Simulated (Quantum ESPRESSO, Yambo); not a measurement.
# Excitons of NaHO (R3m): kernels and approximations, part 2 of 3

Wanted: excitons and ε₂ of NaHO (R3m), with cost.

Quantum ESPRESSO 7.5 and Yambo 5.3.0; PBEsol and many-body steps on it, plane waves. Known limits of the many-body steps: not at the basis limit; coarse k mesh; bindings not settled in the k mesh.

So far. Step 4 (Screening and self-energy, 4×4×4 mesh, 80 bands …): The gap on the mesh goes from 3.20 eV to 5.92 eV, a correction of +2.72 eV. Step 5 (Excitons): The lowest state lies at 4.618 eV, 1.303 eV under the direct gap.

### Step 6. Levels from G0W0

This step: Bethe-Salpeter equation on PBEsol with G0W0 levels, plane waves, norm-conserving pseudopotentials.

Input file bse4.in:

```
optics
bss
bse
em1s
dipoles
rim_cut
RandQpts= 1000000
RandGvec= 1 RL
Chimod= "HARTREE"
BSKmod= "SEX"
BSEmod= "resonant"
BSSmod= "d"
BSENGexx= 30 Ry
BSENGBlk= 6 Ry
% BSEQptR
 1 | 1 |
%
% BSEBands
 7 | 12 |
%
% BEnRange
 0 | 9 | eV
%
% BDmRange
 0.1 | 0.1 | eV
%
BEnSteps= 181
% BLongDir
 1 | 0 | 0 |
%
% BndsRnXs
 1 | 41 |
%
NGsBlkXs= 6 Ry
% LongDrXs
 1 | 1 | 1 |
%
KfnQPdb= "E < ./gw1/ndb.QP"
WRbsWF
```

Run with:

```console
OMP_NUM_THREADS=1 mpirun -n 4 yambo -F bse4.in -J bse4,bse3_W -C bse4 > bse4.log
```

The program printed:

```text
 Yambo, version 5.3.0

 [02] CORE Variables Setup
 =========================

  [... cell, symmetries and grids as in the set-up ...]

  [02.05] Energies & Occupations
  ==============================

  [X] === General ===
  [X] Electronic Temperature                        :  0.000000  0.000000 [eV K]
  [X] Bosonic    Temperature                        :  0.000000  0.000000 [eV K]
  [X] Finite Temperature mode                       : no
  [X] El. density                                   :  0.50063E+24 [cm-3]
  [X] Fermi Level                                   :  1.599385 [eV]

  [X] === Gaps and Widths ===
  [X] Conduction Band Min                           :  3.199071 [eV]
  [X] Valence Band Max                              :  0.000000 [eV]
  [X] Filled Bands                                  :   8
  [X] Empty Bands                                   :    9   80
  [X] Direct Gap                                    :  3.199071 [eV]
  [X] Direct Gap localized at k                     :  1
  [X] Indirect Gap                                  :  3.199071 [eV]
  [X] Indirect Gap between kpts                     :  1  1
  [X] Last valence band width                       :  0.865813 [eV]
  [X] 1st conduction band width                     :  4.942712 [eV]

 [03] Transferred momenta grid and indexing
 ==========================================

 IBZ Q-points                                      :  13
 BZ  Q-points                                      :   64

 K/Q-points units:
 rlu = crystal or reduced units; cc = cartesian coordinates; iku = interal k-units

 Q [ 1]         [rlu]:  0.000000  0.000000  0.000000
 Q [ 2]         [rlu]:  0.16057E-16  0.21796E-17  0.25000
 Q [ 3]         [rlu]:  0.54279E-16  0.82034E-16 -0.50000
[...]

 [11] Game Over & Game summary
[key lines of the parts left out:]
```

Numbers from this step:

* transitions in the window: 512
* direct gap of the transition levels: 5.921 eV
* lowest state: 4.647 eV
* first strong exciton (over a fiftieth of the strongest listed): 4.647 eV
* binding of the lowest state below the direct gap: 1.274 eV
* Coulomb term of one mesh cell: 1.342 eV

The binding is 0.95 times the screened Coulomb term of one mesh cell (1.34 eV), so it is not shown settled.

The lowest state lies at 4.647 eV, 1.274 eV under the direct gap.

The ε₂ has structure finer than the step of the table below, so its rows give means over 0.5 eV, whole bins alone (the curve runs from 0 to 9 eV). Peaks (eV: height): BSE 4.65: 6.77, 6.25: 8.45, 7.35: 1.61; no electron-hole interaction 5.90: 2.68, 7.80: 4.38, 8.75: 2.44.

Field along x; broadening 0.1 eV; transition window only. Limits: finite bands, cutoff and mesh; coarse k mesh; exciton not shown settled in the k mesh. The ε₂ by photon energy; means over each step:

| photon energy (eV) | BSE | no electron-hole interaction |
| --- | --- | --- |
| 0.5 | 0.00987 | 0.00468 |
| 1.0 | 0.0120 | 0.00530 |
| 1.5 | 0.0149 | 0.00607 |
| 2.0 | 0.0193 | 0.00706 |
| 2.5 | 0.0265 | 0.00836 |
| 3.0 | 0.0400 | 0.0102 |
| 3.5 | 0.0724 | 0.0128 |
| 4.0 | 0.210 | 0.0172 |
| 4.5 | 2.89 | 0.0258 |
| 5.0 | 0.899 | 0.0496 |
| 5.5 | 0.282 | 0.233 |
| 6.0 | 2.13 | 1.31 |
| 6.5 | 2.84 | 0.142 |
| 7.0 | 0.528 | 0.124 |
| 7.5 | 1.17 | 0.851 |
| 8.0 | 1.02 | 1.66 |
| 8.5 | 0.623 | 0.774 |

### Step 7. Triplet (no exchange term)

This step: Bethe-Salpeter equation on PBEsol with a scissors shift, plane waves, norm-conserving pseudopotentials.

bse5.in, as its differences from bse4.in of step 6:

```diff
@@ -12,3 +12,3 @@
 BSSmod= "d"
-BSENGexx= 30 Ry
+BSENGexx= 1 RL
 BSENGBlk= 6 Ry
@@ -37,3 +37,5 @@
 %
-KfnQPdb= "E < ./gw1/ndb.QP"
+% KfnQP_E
+ 2.722 | 1.0 | 1.0 |
+%
 WRbsWF
```

Run with:

```console
OMP_NUM_THREADS=1 mpirun -n 4 yambo -F bse5.in -J bse5,bse3_W -C bse5 > bse5.log
```

The program printed:

```text
 Yambo, version 5.3.0

 [02] CORE Variables Setup
 =========================

  [... cell, symmetries and grids as in the set-up ...]

  [02.05] Energies & Occupations
  ==============================

  [X] === General ===
  [X] Electronic Temperature                        :  0.000000  0.000000 [eV K]
  [X] Bosonic    Temperature                        :  0.000000  0.000000 [eV K]
  [X] Finite Temperature mode                       : no
  [X] El. density                                   :  0.50063E+24 [cm-3]
  [X] Fermi Level                                   :  1.599385 [eV]

  [X] === Gaps and Widths ===
  [X] Conduction Band Min                           :  3.199071 [eV]
  [X] Valence Band Max                              :  0.000000 [eV]
  [X] Filled Bands                                  :   8
  [X] Empty Bands                                   :    9   80
  [X] Direct Gap                                    :  3.199071 [eV]
  [X] Direct Gap localized at k                     :  1
  [X] Indirect Gap                                  :  3.199071 [eV]
  [X] Indirect Gap between kpts                     :  1  1
  [X] Last valence band width                       :  0.865813 [eV]
  [X] 1st conduction band width                     :  4.942712 [eV]

 [03] Transferred momenta grid and indexing
 ==========================================

 IBZ Q-points                                      :  13
 BZ  Q-points                                      :   64

 K/Q-points units:
 rlu = crystal or reduced units; cc = cartesian coordinates; iku = interal k-units

 Q [ 1]         [rlu]:  0.000000  0.000000  0.000000
 Q [ 2]         [rlu]:  0.16057E-16  0.21796E-17  0.25000
 Q [ 3]         [rlu]:  0.54279E-16  0.82034E-16 -0.50000
[...]

 [11] Game Over & Game summary
[key lines of the parts left out:]
```

The lowest triplet lies at 4.496 eV; without spin-orbit coupling triplets are dark, so no spectrum is read.

### Step 8. Beyond Tamm-Dancoff

bse6.in, as its differences from bse5.in of step 7:

```diff
@@ -10,5 +10,5 @@
 BSKmod= "SEX"
-BSEmod= "resonant"
+BSEmod= "coupling"
 BSSmod= "d"
-BSENGexx= 1 RL
+BSENGexx= 30 Ry
 BSENGBlk= 6 Ry
```

Run with:

```console
OMP_NUM_THREADS=1 mpirun -n 4 yambo -F bse6.in -J bse6,bse3_W -C bse6 > bse6.log
```

The program printed:

```text
 Yambo, version 5.3.0

 [02] CORE Variables Setup
 =========================

  [... cell, symmetries and grids as in the set-up ...]

  [02.05] Energies & Occupations
  ==============================

  [X] === General ===
  [X] Electronic Temperature                        :  0.000000  0.000000 [eV K]
  [X] Bosonic    Temperature                        :  0.000000  0.000000 [eV K]
  [X] Finite Temperature mode                       : no
  [X] El. density                                   :  0.50063E+24 [cm-3]
[...]
=========================================

  [WARNING] [r,Vnl^pseudo] included in position and velocity dipoles.

  [WARNING] In case H contains other non local terms, these are neglected

 [07] Static Dielectric Matrix
 =============================

    [08.01.05.02] Main kernel loop
    ==============================

    [08.01.05.03] Wave-Function Phases
    ==================================

    [BSE] WF phases found       :  74.14530 [o/o]

   [08.01.06] BSE solver(s) @q1
   ============================

   [08.01.07] Diago Solver @q1
   ===========================

   [WARNING] Parallel non-herm diag not yet implemented. Switching to LK

 [11] Game Over & Game summary
```

This step gave:

* transitions in the window: 512
* direct gap of the transition levels: 5.921 eV
* lowest state: 4.613 eV
* first strong exciton (over a fiftieth of the strongest listed): 4.613 eV
* binding of the lowest state below the direct gap: 1.308 eV
* Coulomb term of one mesh cell: 1.342 eV

The binding is 0.97 times the screened Coulomb term of one mesh cell (1.34 eV), so it is not shown settled.

The lowest state lies at 4.613 eV, 1.308 eV under the direct gap.

### Step 9. Finite momentum (q 2)

bse7.in, as its differences from bse6.in of step 8:

```diff
@@ -10,3 +10,3 @@
 BSKmod= "SEX"
-BSEmod= "coupling"
+BSEmod= "resonant"
 BSSmod= "d"
@@ -15,3 +15,3 @@
 % BSEQptR
- 1 | 1 |
+ 2 | 2 |
 %
```

Run with:

```console
OMP_NUM_THREADS=1 mpirun -n 4 yambo -F bse7.in -J bse7,bse3_W -C bse7 > bse7.log
```

The program printed:

```text
 Yambo, version 5.3.0

 [02] CORE Variables Setup
 =========================

  [... cell, symmetries and grids as in the set-up ...]

  [02.05] Energies & Occupations
  ==============================

  [X] === General ===
  [X] Electronic Temperature                        :  0.000000  0.000000 [eV K]
  [X] Bosonic    Temperature                        :  0.000000  0.000000 [eV K]
  [X] Finite Temperature mode                       : no
  [X] El. density                                   :  0.50063E+24 [cm-3]
[...]

 [11] Game Over & Game summary
[key lines of the parts left out:]
```

This step gave:

```yaml
transitions_in_the_window: 512
lowest_state: 4.662 eV
first_strong_exciton_over_a_fiftieth_of_the_strongest_listed: 5.374 eV
```

The lowest state lies at 4.662 eV.

The ε₂ has structure finer than the step of the table below, so its rows give means over 0.25 eV, whole bins alone (the curve runs from 0 to 9 eV). Peaks (eV: height): BSE 5.350: 4.57, 6.200: 2.47, 7.550: 1.58, 7.900: 1.46, 8.450: 2.71, 8.900: 2.23; no electron-hole interaction 6.800: 0.743, 7.550: 0.784, 7.900: 1.70, 8.300: 1.32, 8.700: 1.27.

Longitudinal response along q; broadening 0.1 eV; transition window only; momentum transfer q number 2. Limits: finite bands, cutoff and mesh; coarse k mesh; exciton not shown settled in the k mesh. The ε₂ by photon energy; means over each step:

| photon energy (eV) | BSE | no electron-hole interaction |
| --- | --- | --- |
| 0.25 | 0.00571 | 0.00305 |
| 0.50 | 0.00616 | 0.00321 |
| 0.75 | 0.00666 | 0.00339 |
| 1.00 | 0.00723 | 0.00358 |
| 1.25 | 0.00789 | 0.00379 |
| 1.50 | 0.00866 | 0.00402 |
| 1.75 | 0.00956 | 0.00427 |
| 2.00 | 0.0106 | 0.00455 |
| 2.25 | 0.0119 | 0.00486 |
| 2.50 | 0.0135 | 0.00520 |
| 2.75 | 0.0154 | 0.00559 |
| 3.00 | 0.0179 | 0.00603 |
| 3.25 | 0.0211 | 0.00653 |
| 3.50 | 0.0255 | 0.00711 |
| 3.75 | 0.0317 | 0.00778 |
| 4.00 | 0.0410 | 0.00856 |
| 4.25 | 0.0565 | 0.00950 |
| 4.50 | 0.0854 | 0.0106 |
| 4.75 | 0.153 | 0.0120 |
| 5.00 | 0.396 | 0.0138 |
| 5.25 | 2.33 | 0.0161 |
| 5.50 | 2.34 | 0.0194 |
| 5.75 | 0.514 | 0.0242 |
| 6.00 | 0.737 | 0.0325 |
| 6.25 | 1.83 | 0.0507 |
| 6.50 | 1.18 | 0.123 |
| 6.75 | 0.685 | 0.520 |
| 7.00 | 0.731 | 0.242 |
| 7.25 | 0.631 | 0.203 |
| 7.50 | 1.32 | 0.614 |
| 7.75 | 1.05 | 0.819 |
| 8.00 | 1.06 | 1.29 |
| 8.25 | 1.37 | 1.07 |
| 8.50 | 2.18 | 1.06 |
| 8.75 | 1.53 | 1.10 |

### Step 10. Finite momentum (q 3)

bse8.in, as its differences from bse7.in of step 9:

```diff
@@ -15,3 +15,3 @@
 % BSEQptR
- 2 | 2 |
+ 3 | 3 |
 %
```

Run with:

```console
OMP_NUM_THREADS=1 mpirun -n 4 yambo -F bse8.in -J bse8,bse3_W -C bse8 > bse8.log
```

The program printed:

```text
 Yambo, version 5.3.0

 [02] CORE Variables Setup
 =========================

  [... cell, symmetries and grids as in the set-up ...]

  [02.05] Energies & Occupations
  ==============================

  [X] === General ===
  [X] Electronic Temperature                        :  0.000000  0.000000 [eV K]
  [X] Bosonic    Temperature                        :  0.000000  0.000000 [eV K]
  [X] Finite Temperature mode                       : no
  [X] El. density                                   :  0.50063E+24 [cm-3]
[...]

 [11] Game Over & Game summary
[key lines of the parts left out:]
```

This step gave:

* transitions in the window: 512
* lowest state: 4.703 eV
* first strong exciton (over a fiftieth of the strongest listed): 5.835 eV

The lowest state lies at 4.703 eV.

The ε₂ has structure finer than the step of the table below, so its rows give means over 0.25 eV, whole bins alone (the curve runs from 0 to 9 eV). Peaks (eV: height): BSE 5.850: 1.19, 6.700: 0.990, 7.250: 0.993, 8.150: 1.48, 8.700: 0.742; no electron-hole interaction 8.600: 0.858.

Longitudinal response along q; broadening 0.1 eV; transition window only; momentum transfer q number 3. Limits: finite bands, cutoff and mesh; coarse k mesh; exciton not shown settled in the k mesh. Table of ε₂ by photon energy; means over each step:

| photon energy (eV) | BSE | no electron-hole interaction |
| --- | --- | --- |
| 0.25 | 0.00248 | 0.00158 |
| 0.50 | 0.00263 | 0.00165 |
| 0.75 | 0.00281 | 0.00173 |
| 1.00 | 0.00300 | 0.00182 |
| 1.25 | 0.00322 | 0.00191 |
| 1.50 | 0.00346 | 0.00201 |
| 1.75 | 0.00374 | 0.00212 |
| 2.00 | 0.00406 | 0.00224 |
| 2.25 | 0.00442 | 0.00237 |
| 2.50 | 0.00485 | 0.00251 |
| 2.75 | 0.00535 | 0.00267 |
| 3.00 | 0.00595 | 0.00284 |
| 3.25 | 0.00668 | 0.00304 |
| 3.50 | 0.00759 | 0.00325 |
| 3.75 | 0.00875 | 0.00349 |
| 4.00 | 0.0103 | 0.00377 |
| 4.25 | 0.0124 | 0.00408 |
| 4.50 | 0.0154 | 0.00444 |
| 4.75 | 0.0203 | 0.00485 |
| 5.00 | 0.0293 | 0.00534 |
| 5.25 | 0.0503 | 0.00592 |
| 5.50 | 0.131 | 0.00663 |
| 5.75 | 0.724 | 0.00752 |
| 6.00 | 0.460 | 0.00866 |
| 6.25 | 0.147 | 0.0102 |
| 6.50 | 0.328 | 0.0126 |
| 6.75 | 0.684 | 0.0173 |
| 7.00 | 0.302 | 0.0354 |
| 7.25 | 0.777 | 0.0931 |
| 7.50 | 0.466 | 0.0464 |
| 7.75 | 0.469 | 0.0640 |
| 8.00 | 0.993 | 0.153 |
| 8.25 | 1.12 | 0.307 |
| 8.50 | 0.572 | 0.681 |
| 8.75 | 0.657 | 0.407 |

[end of part 2 of 3]

[Paths, hosts, dates, memory and timing lines, banners, echoed tables and standing remarks are left out of the program output.]

[Logs are printed without paths, hosts, clocks, repeated set-up lines and the standing remarks that a program may print on its own settings, such as how far it seeks lower states.]

[Runs of the session that timed out or met a known fault of the program may be left out.]

[Hosts, paths, dates, database ids (printed as entryN), source tags and the programs' standing remarks are cut or masked in the printed files.]
